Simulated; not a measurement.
**Bands by layer and vacuum level of monolayer TiIN**

How far below the vacuum do the levels of monolayer TiIN lie, and where along the normal do they sit?

Method: DFT, r2SCAN, plane-wave PAW, default files, scalar-relativistic, in the first sound run; inputs show where later runs differ.

## (1) Set-up

The structure is orthorhombic, space group Pmmn (No. 59). Conventional cell: a = 3.515 Å, b = 3.941 Å, c = 8.955 Å, α = 90.00°, β = 90.00°, γ = 90.00°. Nearest to I lie 2 Ti at 2.74 Å. Nearest to Ti lie 4 N at 2.01 to 2.02 Å and 2 I at 2.74 Å. Nearest to N lie 4 Ti at 2.01 to 2.02 Å. Farther neighbours and most contacts between anions are not listed.

As a file:

```cif
data_structure
_symmetry_space_group_name_H-M 'P 1'
_symmetry_Int_Tables_number 1
_cell_length_a 3.5150
_cell_length_b 3.9410
_cell_length_c 8.9550
_cell_angle_alpha 90.000
_cell_angle_beta 90.000
_cell_angle_gamma 90.000
_cell_volume 124.05
loop_
_atom_site_label
_atom_site_type_symbol
_atom_site_fract_x
_atom_site_fract_y
_atom_site_fract_z
_atom_site_occupancy
I1 I 0.00000 0.00000 0.68500 1
I2 I 0.50000 0.50000 0.31500 1
Ti3 Ti 0.50000 0.00000 0.92000 1
Ti4 Ti 0.00000 0.50000 0.08000 1
N5 N 0.00000 0.00000 0.03000 1
N6 N 0.50000 0.50000 0.97000 1
```

## (2) The crystal that the slab is cut from

The crystal itself, as given and without relaxation, is the reference for what the surface changes.

Input file input.yaml:

```yaml
crystal:
  lattice:
    - [3.515, 0.0, 0.0]
    - [0.0, 3.941, 0.0]
    - [0.0, 0.0, 8.955]
  atoms:
    - { symbol: I, position: [0.0, 0.0, 0.685] }
    - { symbol: I, position: [0.5, 0.5, 0.315] }
    - { symbol: Ti, position: [0.5, 0.0, 0.92] }
    - { symbol: Ti, position: [0.0, 0.5, 0.08] }
    - { symbol: "N", position: [0.0, 0.0, 0.03] }
    - { symbol: "N", position: [0.5, 0.5, 0.97] }
kpoints:
  mp_grid: { grid: [8, 8, 4] }
scf:
  occupations: { method: fermi_dirac, width: 0.02 }
  n_extra_bands: 12
hamiltonian:
  xc: r2scan
  pseudopotentials: { kind: paw }
output:
  forces: true
  stress: true
  efg: { contact_densities: true }
  dos:
    projected: true
    de: 0.05
    e_range: [-30, 12]
    nscf_kmesh: { grid: [12, 10, 6] }
```

On the command line:

```console
$ dft run input.yaml --threads 4 --pin off --max-ram 12288MiB --backend cpu --events-out ev --progress --plain --runs-dir out
```

Numbers of over 12 decimals in the logs are rounded to 6 here.

The log of the run:

```text
scf.n_extra_bands = 12 over 34 filled bands (N_el = 68.0): the run solves 46 bands
I: output.efg is read without spin–orbit coupling, which moves field gradients at and beside such atoms by some per cent and up to a factor of two; PAW files take it under magnetization.noncollinear and magnetization.spin_orbit
Engine: dft, x86_64-unknown-linux-gnu
Pseudopotentials: kind: paw
Pseudopotential: I, paw, valence charge 17, recommended cutoff 500 eV (meta_gga), I.paw
Pseudopotential: Ti, paw, valence charge 12, recommended cutoff 500 eV (meta_gga), Ti.paw
Pseudopotential: N, paw, valence charge 5, recommended cutoff 500 eV (meta_gga), N.paw
Functional definition: r2SCAN
  parameter k0 = 0.174
  parameter k1 = 0.065
  parameter a1 = 4.9479
  exchange = r2scan_x(k0 = k0, k1 = k1, a1 = a1)
  correlation = r2scan_c
Crystal: 6 atoms, lattice volume = 124.050 Å³
Basis set: ecut = 500 eV, 3139 PW (Γ), exchange–correlation on 108×120×288 points (64 copies of the dense FFT grid, shifted against one another)
Bands: 46, of which v1, the nominal top of the filled ones, is band 34 counted from 1 (33 counted from 0)
Symmetry: 8 space group operations
Space group: Pmmn (ITA 59), of the structure as read, at distance tolerance 5.0e-5 Å
k-points: 75 of 256
Non-local potential: I, projectors of the file, l = 0: 2, l = 1: 2, l = 2: 2, l = 3: 2
Non-local potential: Ti, projectors of the file, l = 0: 3, l = 1: 2, l = 2: 3, l = 3: 1
Non-local potential: N, projectors of the file, l = 0: 2, l = 1: 2, l = 2: 1
PAW form: soft (Blöchl's): semilocal exchange-correlation on the pseudo side does not see the compensation charge
PAW frozen core: I, regenerated for the run's functional (the file was generated under x = pbe(κ = 0.804, μ = 0.219515), c = pbe(β = 0.066725))
PAW frozen core: Ti, regenerated for the run's functional (the file was generated under x = pbe(κ = 0.804, μ = 0.219515), c = pbe(β = 0.066725))
PAW frozen core: N, regenerated for the run's functional (the file was generated under x = pbe(κ = 0.804, μ = 0.219515), c = pbe(β = 0.066725))
PAW one-centre angular grid: I, 590 points (default); XC on 160 Gauss nodes
PAW one-centre angular grid: Ti, 590 points (default); XC on 160 Gauss nodes
PAW one-centre angular grid: N, 302 points (default); XC on 160 Gauss nodes
Initial density: superposition of atomic densities (neutral atoms: chi_scale 0, normalization atom), corrected by the library's trained network
Initial wavefunctions: pseudopotential atomic-orbital guess
Functional: x = r2scan, c = r2scan; τ floored in thin density (d = 2e-4 eV/Å³)
SCF iter   1: F=—  HF=-20842.422107 eV  |F-HF|=—  |Δ(HF+E_count)|=         —  Δρ=1.77e-2  dr2=5.81e-1  dr2_τ=2.90e-1  ethr=1.77e-3  ⟨swp⟩=6.6  Hψ=14588  notcnv=0  defer=7
preconditioner: auto → Resta (q_TF=auto, 2.468 Å⁻¹)  ε∞=4.7  [insulator: Δε(μ)=0.642 eV  Ē_g=9.787 eV  σ=0.020 eV  W_gap=1.00  n_scr=30 (ndim 8)  ℏωp=18.9 eV  f_vac=0.085  D(μ)=0.00/eV (n_scr^D=0)  ε∞_Penn≈4.7]
SCF iter   2: F=—  HF=-20842.490386 eV  |F-HF|=—  |Δ(HF+E_count)|=   6.83e-2  Δρ=1.08e-2  dr2=1.41e-1  dr2_τ=3.29e-2  ethr=8.55e-4  ⟨swp⟩=3.0  Hψ=6258  notcnv=0  defer=349
SCF iter   3: F=—  HF=-20842.472827 eV  |F-HF|=—  |Δ(HF+E_count)|=   1.76e-2  Δρ=2.91e-3  dr2=6.37e-3  dr2_τ=5.87e-4  ethr=2.08e-4  ⟨swp⟩=2.1  Hψ=4871  notcnv=0  defer=349
SCF iter   4: F=—  HF=-20842.474856 eV  |F-HF|=—  |Δ(HF+E_count)|=   2.03e-3  Δρ=1.40e-3  dr2=1.97e-3  dr2_τ=3.43e-4  ethr=9.36e-6  ⟨swp⟩=2.9  Hψ=6000  notcnv=0  defer=349
SCF iter   5: F=—  HF=-20842.474742 eV  |F-HF|=—  |Δ(HF+E_count)|=   1.13e-4  Δρ=3.02e-4  dr2=1.17e-4  dr2_τ=5.70e-6  ethr=2.90e-6  ⟨swp⟩=2.0  Hψ=4678  notcnv=0  defer=349
SCF iter   6: F=—  HF=-20842.474736 eV  |F-HF|=—  |Δ(HF+E_count)|=   6.66e-6  Δρ=8.03e-5  dr2=9.97e-6  dr2_τ=5.50e-7  ethr=1.73e-7  ⟨swp⟩=2.0  Hψ=4160  notcnv=0  defer=349
SCF iter   7: F=—  HF=-20842.474733 eV  |F-HF|=—  |Δ(HF+E_count)|=   2.46e-6  Δρ=1.74e-5  dr2=4.70e-7  dr2_τ=1.40e-8  ethr=1.47e-8  ⟨swp⟩=2.1  Hψ=4830  notcnv=0  defer=349
SCF iter   8: F=-20842.474733 eV  HF=-20842.474733 eV  |F-HF|=3.63e-8  |Δ(HF+E_count)|=   7.66e-8  Δρ=6.16e-6  dr2=6.22e-8  dr2_τ=2.99e-9  ethr=1.47e-10  ⟨swp⟩=12.0  Hψ=15934  notcnv=0
SCF 1 converged in 8 iterations: F = -20842.474733 eV  dr2 = 6.22e-8
  greatest PAW one-centre occupation: 1.000 electrons in one spin orbital (limit 2), on the Ti atom at site 3 (counted from 0), in its partial waves of l = 1
NSCF: frozen V_eff on 168 k-points
SCF converged after 8 iterations
Free energy (F): -20842.474733 eV
Harris-Foulkes:  -20842.474733 eV  (|F-HF|=3.63e-8)
Internal energy: -20842.474732 eV  (E = F + TS)
E sigma→0 (E₀):  -20842.474733 eV
Entropy (-TS):   -0.000001 eV (-0.000 meV/atom)
Fermi energy:    8.555689 eV
--- Per-component energies (eV) ---
  E_band       = -1181.602325
  E_kinetic    = 1188.049907
  E_local      = -7503.458405  (includes V_loc(G=0)·N_el)
  E_nonlocal   = -82.712846
  E_hartree    = 3569.823795
  E_xc         = -550.807496
  E_vxc        = -719.184046  (∫ρ·V_xc dr)
  E_paw        = -12044.766243  (= ΣΔE_a)
  E_vpaw       = -1248.260045  (= ΣTr[D̂ρ^β])
  E_aug_tail   = 0.000170  (compensation charges beyond the density's cutoff)
  E_vtau       = 44.320331  (kinetic-family band-sum trace: ∫τ·v_τ [+ j·A + Jᵃ·Aᵃ] dr)
  E_ewald      = -5418.183676
  E_core_change = -0.419937  (= ΣΔE_core)
  E_smearing   = -0.000001  (= −TS)
  E_closure    = -0.000000  (closes the sum)
  Σ components = -20842.474733   (vs F -20842.474733, Δ=0.00e0)
--- Forces (eV/Å), atoms counted from 1 ---
  atom   1  I      0.00000000     0.00000000    -0.78174446
  atom   2  I     -0.00000000    -0.00000000     0.78174446
  atom   3  Ti    -0.00000000     0.00000000     0.71211595
  atom   4  Ti     0.00000000    -0.00000000    -0.71211595
  atom   5  N     -0.00000000    -0.00000000     0.38127256
  atom   6  N      0.00000000     0.00000000    -0.38127256
  max |Σ_I F_I| component: 1.11e-16 eV/Å
--- Stress (GPa, compression-positive) ---
        3.235768       0.000000      -0.000000
        0.000000      -0.520074       0.000000
       -0.000000       0.000000       5.456251
  P = ⅓ Tr σ = 2.7240 GPa (27.240 kbar)
--- PAW observables at the nuclei: V_zz in 10²¹ V/m², potentials from the cell's mean, atoms counted from 1 ---
  atom   1  I  V_zz =   -20.268925   η = 0.2382   by run symmetry: allowed
            electrostatic potential = -8889.245926 V   contact ρ = 1602959.418188 e/Å³
  atom   2  I  V_zz =   -20.268925   η = 0.2382   by run symmetry: allowed
            electrostatic potential = -8889.245926 V   contact ρ = 1602959.418188 e/Å³
  atom   3  Ti V_zz =    +6.709516   η = 0.1291   by run symmetry: allowed
            electrostatic potential = -2525.647223 V   contact ρ = 56725.468149 e/Å³
  atom   4  Ti V_zz =    +6.709516   η = 0.1291   by run symmetry: allowed
            electrostatic potential = -2525.647223 V   contact ρ = 56725.468149 e/Å³
  atom   5  N  V_zz =    +0.583984   η = 0.1008   by run symmetry: allowed
            electrostatic potential = -515.770228 V   contact ρ = 1412.620733 e/Å³
  atom   6  N  V_zz =    +0.583984   η = 0.1008   by run symmetry: allowed
            electrostatic potential = -515.770228 V   contact ρ = 1412.620733 e/Å³
--- Band table (eV; the first three rows and the last of 75) ---
  k-point 0: bands = [... 30 lower, 7.0283, 7.6229, 7.8485, 8.4017, 8.7368, 10.3674, 10.7322, 10.8092, ... 8 higher]
  k-point 1: bands = [... 30 lower, 7.1505, 7.6966, 7.8304, 8.3168, 8.7368, 10.3912, 10.6674, 10.8091, ... 8 higher]
  k-point 2: bands = [... 30 lower, 7.2286, 7.7970, 7.8095, 8.2054, 8.7368, 10.4150, 10.6115, 10.8091, ... 8 higher]
  k-point 74: bands = [... 30 lower, 6.1596, 6.1596, 6.3935, 6.3935, 9.8485, 9.8485, 10.5179, 10.5179, ... 8 higher]
```

It took 23 s on 4 threads of Intel Xeon Platinum 8375C at 2.90GHz (Ice Lake), shared host; peak memory 1.3 GiB; 87 s of CPU time.

The column dr2 measures how far the density is from self-consistency, as an energy; F and HF (Harris–Foulkes) agree once it is small.

Numbers from this step:

```
free energy                                    : -20842.4747 eV
Fermi energy                                   : 8.556 eV
symmetry operations                            : 8
pressure                                       : 2.724 GPa
gap on the k-mesh                              : 0.3351 eV
zero of energy                                 : valence-band maximum
share of occupied states in no projected shell : 0.0058 of the occupied states in the window
```

Maxima picked by a test of local sharpness, so broad peaks and shoulders can be missing; peaks within 0.45 eV of a curve's cut are left out. Valence peaks, by row:

```tsv
photon energy (eV)	binding energy (eV)	height (% of the maximum within 13 eV)	main shell	its share (%)
21.2	4.297	100	N 2p	54.39
21.2	2.947	61.43	I 5p	56.51
21.2	1.597	99.71	I 5p	55.01
60	14.5	33.13	N 2s	75.38
60	12.8	10.16	I 5s	48
60	4.347	100	N 2p	54.47
60	1.597	64.28	N 2p	57.02
100	14.5	50.69	N 2s	79.34
100	12.75	18.19	I 5s	59.7
100	4.347	100	Ti 3d	53.48
100	1.597	62.51	N 2p	46.89
1487	14.45	45.73	N 2s	81.62
1487	12.7	91	I 5s	94.15
1487	4.247	62.44	I 5p	86.24
1487	1.647	100	I 5p	94.48
5415	14.35	19.77	N 2s	55.18
5415	12.7	100	I 5s	97.77
5415	4.247	44.3	I 5p	92.75
5415	1.697	74.22	I 5p	97.05
```

The spectra weight each projected shell by its atomic cross section (Dirac–Hartree–Slater) and angular factor, for linear light with the analyser at 0° from the polarisation. Broadening, on top of any smearing of the DOS itself: a Gaussian of 0.35 eV and a Lorentzian of 0.05 eV plus 0.05 times the binding energy (full widths), Fermi edge at 300 K. Curves are cut 10 eV under the photon energy, above any shell that the free atom's threshold puts out of reach, or at the lower edge of the window: 11.2 eV at 21.2 eV, 17.4 eV at 60 eV, 17.4 eV at 100 eV, 17.4 eV at 1486.7 eV and 17.4 eV at 5414.7 eV. Dipole terms alone, which is rough above 3 keV; no background, satellites or final-state effects.

How the area divides among the shells (%):

```tsv
shell	21.2 eV	60 eV	100 eV	1486.7 eV	5414.7 eV
I 5s	0.0	2.4	4.7	27.6	40.1
I 5p	46.4	3.1	2.2	54.1	52.7
Ti 4s	0.1	0.5	0.6	1.8	1.6
Ti 3d	10.8	37.5	42.1	2.0	0.1
N 2s	0.0	13.6	19.6	13.6	5.3
N 2p	42.6	42.9	30.7	0.8	0.1
```

[end of part 1 of 4]

[Logs are printed without paths, hosts, clocks, repeated set-up lines and the standing remarks that a program may print on its own settings, such as how far it seeks lower states.]

[Hosts, paths, dates, database ids (printed as entryN), source tags and the programs' standing remarks are cut or masked in the printed files.]

[Maps of the electrostatic potential energy from the program leave out the sawtooth potential of an applied field or a dipole correction, so their vacuum need not be flat; work functions include it.]
